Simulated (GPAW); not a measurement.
## CdTe (P6_3mc): G0W0 with GPAW, start to end

Aim: the G0W0 gap of CdTe (P6_3mc) on LDA, step by step.

Program: GPAW 26.7.0. Level of theory: LDA and many-body steps on it, plane waves. Results are calculated unless marked as measured.

Most raw output is cut from this account.

**1. The structure**

Symmetry: P6_3mc, No. 186, hexagonal system. Conventional cell: a = 4.633 Å, b = 4.633 Å, c = 7.602 Å, α = 90.00°, β = 90.00°, γ = 120.00°. Nearest to Cd lie 4 Te at 2.84 to 2.85 Å. Nearest to Te lie 4 Cd at 2.84 to 2.85 Å. Farther neighbours and most contacts between anions are not listed.

The cell and positions are those that the Materials Project relaxed with its own functionals (PBE, PBE+U or r2SCAN), kept fixed. This is not the form that CdTe usually takes at ambient conditions. Spin-orbit coupling is left out unless a step names it.

**2. Ground state**

This step: GPAW 26.7.0; DFT, LDA, plane waves, PAW.

The ground-state density comes first.

Input file run.py:

```python
import json
import numpy as np
from gpaw.mpi import world
from ase import Atoms
from gpaw import GPAW, PW, FermiDirac

atoms = Atoms(['Cd', 'Cd', 'Te', 'Te'],
    cell=[[4.6332671542, 0.0000000000, 0.0000000000],
      [-2.3166335771, 4.0125270580, 0.0000000000],
      [0.0000000000, 0.0000000000, 7.6024321800]],
    scaled_positions=[[0.3333333333, 0.6666666667, 0.0003645600],
      [0.6666666667, 0.3333333333, 0.5003645600],
      [0.3333333333, 0.6666666667, 0.3746354400],
      [0.6666666667, 0.3333333333, 0.8746354400]],
    pbc=(True, True, True))
calc = GPAW(mode=PW(450),
    xc='LDA',
    kpts={'size': (6, 6, 4), 'gamma': True},
    occupations=FermiDirac(0.001),
    nbands=-8,
    convergence={'density': 1e-6, 'bands': -3},
    maxiter=100,
    txt='gs.txt')
atoms.calc = calc
res = {'energy': atoms.get_potential_energy()}
kpts = calc.get_ibz_k_points()
res['kpts'] = kpts
res['eigenvalues'] = [calc.get_eigenvalues(kpt=k) for k in range(len(kpts))]
res['n_electrons'] = calc.get_number_of_electrons()
calc.write('gs.gpw')

if world.rank == 0:
    with open('result.json', 'w') as f:
        json.dump(res, f, default=lambda x: x.tolist())
```

The run is started by

```bash
$ mpirun -n 4 gpaw python run.py
```

Run time: 6.3 s. Hardware: 4 MPI ranks of AMD EPYC 9R45, shared host; peak memory 0.79 GiB; 24 s of CPU time.

This step gave:

| Item | Value |
| --- | --- |
| total energy | -12.48 eV |
| gap | 0.4341 eV |
| k of the valence top | 0, 0, 0 |
| k of the conduction bottom | 0, 0, 0 |
| least direct gap | 0.4341 eV |

The gap is direct, at Γ.

**3. Bands along the symmetry lines**

The cheap functional maps the bands first; the places of the edges decide which points the dearer methods must see.

Input file run.py:

```python
import json
import numpy as np
from gpaw.mpi import world
from gpaw import GPAW

path = [[0.000000, 0.000000, 0.000000],
    [0.062500, 0.000000, 0.000000],
    [0.125000, 0.000000, 0.000000],
    [0.187500, 0.000000, 0.000000],
    [0.250000, 0.000000, 0.000000],
    [0.312500, 0.000000, 0.000000],
    [0.375000, 0.000000, 0.000000],
    [0.437500, 0.000000, 0.000000],
    [0.500000, 0.000000, 0.000000],
    [0.479167, 0.041667, 0.000000],
    [0.458333, 0.083333, 0.000000],
    [0.437500, 0.125000, 0.000000],
    [0.416667, 0.166667, 0.000000],
    [0.395833, 0.208333, 0.000000],
    [0.375000, 0.250000, 0.000000],
    [0.354167, 0.291667, 0.000000],
    [0.333333, 0.333333, 0.000000],
    [0.291667, 0.291667, 0.000000],
    [0.250000, 0.250000, 0.000000],
    [0.208333, 0.208333, 0.000000],
    [0.166667, 0.166667, 0.000000],
    [0.125000, 0.125000, 0.000000],
    [0.083333, 0.083333, 0.000000],
    [0.041667, 0.041667, 0.000000],
    [0.000000, 0.000000, 0.000000],
    [0.000000, 0.000000, 0.062500],
    [0.000000, 0.000000, 0.125000],
    [0.000000, 0.000000, 0.187500],
    [0.000000, 0.000000, 0.250000],
    [0.000000, 0.000000, 0.312500],
    [0.000000, 0.000000, 0.375000],
    [0.000000, 0.000000, 0.437500],
    [0.000000, 0.000000, 0.500000],
    [0.062500, 0.000000, 0.500000],
    [0.125000, 0.000000, 0.500000],
    [0.187500, 0.000000, 0.500000],
    [0.250000, 0.000000, 0.500000],
    [0.312500, 0.000000, 0.500000],
    [0.375000, 0.000000, 0.500000],
    [0.437500, 0.000000, 0.500000],
    [0.500000, 0.000000, 0.500000],
    [0.479167, 0.041667, 0.500000],
    [0.458333, 0.083333, 0.500000],
    [0.437500, 0.125000, 0.500000],
    [0.416667, 0.166667, 0.500000],
    [0.395833, 0.208333, 0.500000],
    [0.375000, 0.250000, 0.500000],
    [0.354167, 0.291667, 0.500000],
    [0.333333, 0.333333, 0.500000],
    [0.291667, 0.291667, 0.500000],
    [0.250000, 0.250000, 0.500000],
    [0.208333, 0.208333, 0.500000],
    [0.166667, 0.166667, 0.500000],
    [0.125000, 0.125000, 0.500000],
    [0.083333, 0.083333, 0.500000],
    [0.041667, 0.041667, 0.500000],
    [0.000000, 0.000000, 0.500000],
    [0.500000, 0.000000, 0.500000],
    [0.500000, 0.000000, 0.437500],
    [0.500000, 0.000000, 0.375000],
    [0.500000, 0.000000, 0.312500],
    [0.500000, 0.000000, 0.250000],
    [0.500000, 0.000000, 0.187500],
    [0.500000, 0.000000, 0.125000],
    [0.500000, 0.000000, 0.062500],
    [0.500000, -0.000000, 0.000000],
    [0.333333, 0.333333, 0.500000],
    [0.333333, 0.333333, 0.437500],
    [0.333333, 0.333333, 0.375000],
    [0.333333, 0.333333, 0.312500],
    [0.333333, 0.333333, 0.250000],
    [0.333333, 0.333333, 0.187500],
    [0.333333, 0.333333, 0.125000],
    [0.333333, 0.333333, 0.062500],
    [0.333333, 0.333333, 0.000000]]
calc = GPAW('gs.gpw').fixed_density(kpts=path,
    symmetry='off',
    nbands=28,
    convergence={'bands': 24},
    txt='bands.txt')
res = {}
kpts = calc.get_ibz_k_points()
res['kpts'] = kpts
res['eigenvalues'] = [calc.get_eigenvalues(kpt=k) for k in range(len(kpts))]
res['n_electrons'] = calc.get_number_of_electrons()

if world.rank == 0:
    with open('result.json', 'w') as f:
        json.dump(res, f, default=lambda x: x.tolist())
```

The run is started by

```bash
$ mpirun -n 4 gpaw python run.py
```

Wall time 11 s (4 MPI ranks); peak memory 0.94 GiB; 43 s of CPU time.

Numbers from this step:

* gap: 0.4341 eV
* k of the valence top: 0, 0, 0
* k of the conduction bottom: 0, 0, 0
* least direct gap: 0.4341 eV

The gap is 0.434 eV, as in the run before at this level.

The electronic bands at the labelled points (eV, zero at the top of the highest filled band):

```tsv
point	band 15	band 16	band 17	band 18	band 19	band 20	band 21	band 22
Γ	-0.76	-0.08	0.00	0.00	0.43	1.44	4.46	4.46
halfway	-2.23	-1.33	-0.56	-0.39	2.12	2.55	4.25	4.73
M	-2.60	-1.78	-1.37	-0.75	2.34	2.46	4.00	5.12
halfway	-2.61	-2.12	-1.49	-1.28	3.18	3.26	3.64	5.30
K	-2.90	-1.87	-1.87	-1.69	3.29	3.92	3.92	6.22
halfway	-2.44	-1.69	-0.73	-0.67	2.52	3.18	4.08	4.38
Γ	-0.76	-0.08	0.00	0.00	0.43	1.44	4.46	4.46
halfway	-0.66	-0.66	-0.13	-0.13	1.47	1.56	4.43	4.58
A	-0.41	-0.41	-0.41	-0.41	1.79	1.79	4.92	4.92
halfway	-1.41	-1.41	-0.91	-0.91	2.59	2.59	4.12	4.12
L	-1.38	-1.38	-1.32	-1.32	2.09	2.09	3.74	3.74
halfway	-1.96	-1.96	-1.18	-1.18	2.53	2.53	4.28	4.28
H	-2.37	-2.37	-1.12	-1.12	2.73	2.73	4.91	4.91
halfway	-1.41	-1.41	-1.24	-1.24	2.93	2.93	4.14	4.14
A	-0.41	-0.41	-0.41	-0.41	1.79	1.79	4.92	4.92
jump to L	-1.38	-1.38	-1.32	-1.32	2.09	2.09	3.74	3.74
halfway	-2.17	-1.65	-1.16	-0.93	2.02	2.38	4.17	4.30
M	-2.60	-1.78	-1.37	-0.75	2.34	2.46	4.00	5.12
jump to H	-2.37	-2.37	-1.12	-1.12	2.73	2.73	4.91	4.91
halfway	-2.76	-1.91	-1.51	-1.51	3.32	3.32	3.76	5.54
K	-2.90	-1.87	-1.87	-1.69	3.29	3.92	3.92	6.22
```

**4. Empty states on the mesh, 3×3×2 mesh, 330 bands**

The sums over transitions need many empty states on a uniform mesh; this step solves for them.

Input file run.py:

```python
import json
import numpy as np
from gpaw.mpi import world
from gpaw import GPAW

calc = GPAW('gs.gpw').fixed_density(kpts={'size': (3, 3, 2), 'gamma': True},
    parallel={'domain': 1, 'band': 1},
    txt='nscf.txt')
calc.diagonalize_full_hamiltonian(nbands=330)
calc.write('full.gpw', mode='all')
res = {}
kpts = calc.get_ibz_k_points()
res['kpts'] = kpts
res['eigenvalues'] = [calc.get_eigenvalues(kpt=k) for k in range(len(kpts))]
res['n_electrons'] = calc.get_number_of_electrons()

if world.rank == 0:
    with open('result.json', 'w') as f:
        json.dump(res, f, default=lambda x: x.tolist())
```

The run is started by

```bash
$ mpirun -n 4 gpaw python run.py
```

Wall time 23 s (4 MPI ranks); peak memory 3.4 GiB; 93 s of CPU time.

This step gave:

```
gap                                                           : 0.4341 eV
k of the valence top                                          : 0, 0, 0
k of the conduction bottom                                    : 0, 0, 0
least direct gap                                              : 0.4341 eV
k points computed                                             : 6
lowest point of the top converged band, above the valence top : 89.5051 eV
```

On this mesh the gap is 0.434 eV.

**5. Screening and self-energy, 3×3×2 mesh, 320 bands, screening to 100 eV**

G0W0 replaces the xc potential by the self-energy, built once from these orbitals. Only a window of levels is corrected, while the sums run over the empty bands that the input names.

This step: G0W0 on LDA, plane waves, PAW.

Input file run.py:

```python
import json
import numpy as np
from gpaw.mpi import world
from gpaw.response.g0w0 import G0W0

gw = G0W0('full.gpw',
    filename='gw',
    kpts=[0],
    bands=(16, 20),
    ecut=100,
    nbands=320,
    integrate_gamma='WS',
    ppa=True)
gw.calculate()
res = {mode: {k: v for k, v in r.items() if k != 'sigma_eskwn'}
       for mode, r in gw.all_results.items()}

if world.rank == 0:
    with open('result.json', 'w') as f:
        json.dump(res, f, default=lambda x: x.tolist())
```

The run is started by

```bash
$ mpirun -n 4 gpaw python run.py
```

The job ended after 34 s (4 MPI ranks; peak memory 1.9 GiB).

This step gave:

```yaml
g0w0_gap_on_the_points_computed: 1.317 eV
least_direct_g0w0_gap_on_the_computed_points: 1.317 eV
z_at_the_valence_top: 0.7846
z_at_the_conduction_bottom: 0.7976
starting_gap_on_the_mesh: 0.4341 eV
k_of_the_valence_top: 0, 0, 0
k_of_the_conduction_bottom: 0, 0, 0
```

The gap on the mesh goes from 0.43 eV to 1.32 eV, a correction of +0.88 eV.

Limits: finite bands, cutoff and mesh; no spin-orbit coupling; coarse k mesh. v1 is the top filled band, c1 the lowest empty one. The levels before and after the correction (eV, zero at the valence-band top of each column):

```tsv
	conduction bottom	valence top
Kohn-Sham	0.43	0.00
G0W0	1.32	0.00
```

```tsv
	level	energy (eV)
Kohn-Sham	Γ v2-v1	0.000
Kohn-Sham	Γ c1	0.434
Kohn-Sham	Γ c2	1.440
G0W0	Γ v2-v1	0.000
G0W0	Γ c1	1.317
G0W0	Γ c2	2.181
```

**6. Where the time went**

Times are wall times on 4 MPI ranks of AMD EPYC 9R45, shared host, good to a factor of about two.

```tsv
step	time	share	memory (GiB)
ground state	6.3 s	8 %	0.79
bands along the symmetry lines	11 s	15 %	0.94
empty states on the mesh	23 s	31 %	3.4
screening and self-energy	34 s	45 %	1.9
```

**7. Results**

- LDA gap: 0.43 eV, direct
- G0W0 gap on the mesh: 1.32 eV
- GW settings: 3×3×2 mesh, 320 bands, screening to 100 eV, Godby-Needs plasmon pole
- known limits: not at the basis limit; no spin-orbit coupling; coarse k mesh

In words: G0W0 moves the gap on the mesh from 0.43 eV to 1.32 eV (+0.88 eV), with Z of 0.78 and 0.80 at the edges. Only 1 of the mesh's irreducible points was corrected, so a valley elsewhere could overtake. Bands and cutoff are finite, so the gap is not at the basis limit. The miss can reach some tenths of an eV and take either sign; the mesh is an error of its own. These stock PAW sets were not made for GW; the filled d or f shell of Te lies in the frozen core, which bears on start and correction. In the G0W0 run levels were corrected at 1 k point alone, so a gap called «on the mesh» is the least over those, and an edge elsewhere would be missed. The 3×3×2 mesh is coarse for this cell, which bears on the long-range parts of exchange and screening. The many-body steps are scalar-relativistic: spin-orbit coupling is not in them.

[Paths, hosts, dates, memory and timing lines, banners, echoed tables and standing remarks are left out of the program output.]

[Logs are printed without paths, hosts, clocks, repeated set-up lines and the standing remarks that a program may print on its own settings, such as how far it seeks lower states.]

[Runs of the session that timed out or met a known fault of the program may be left out.]

[Hosts, paths, dates, database ids (printed as entryN), source tags and the programs' standing remarks are cut or masked in the printed files.]
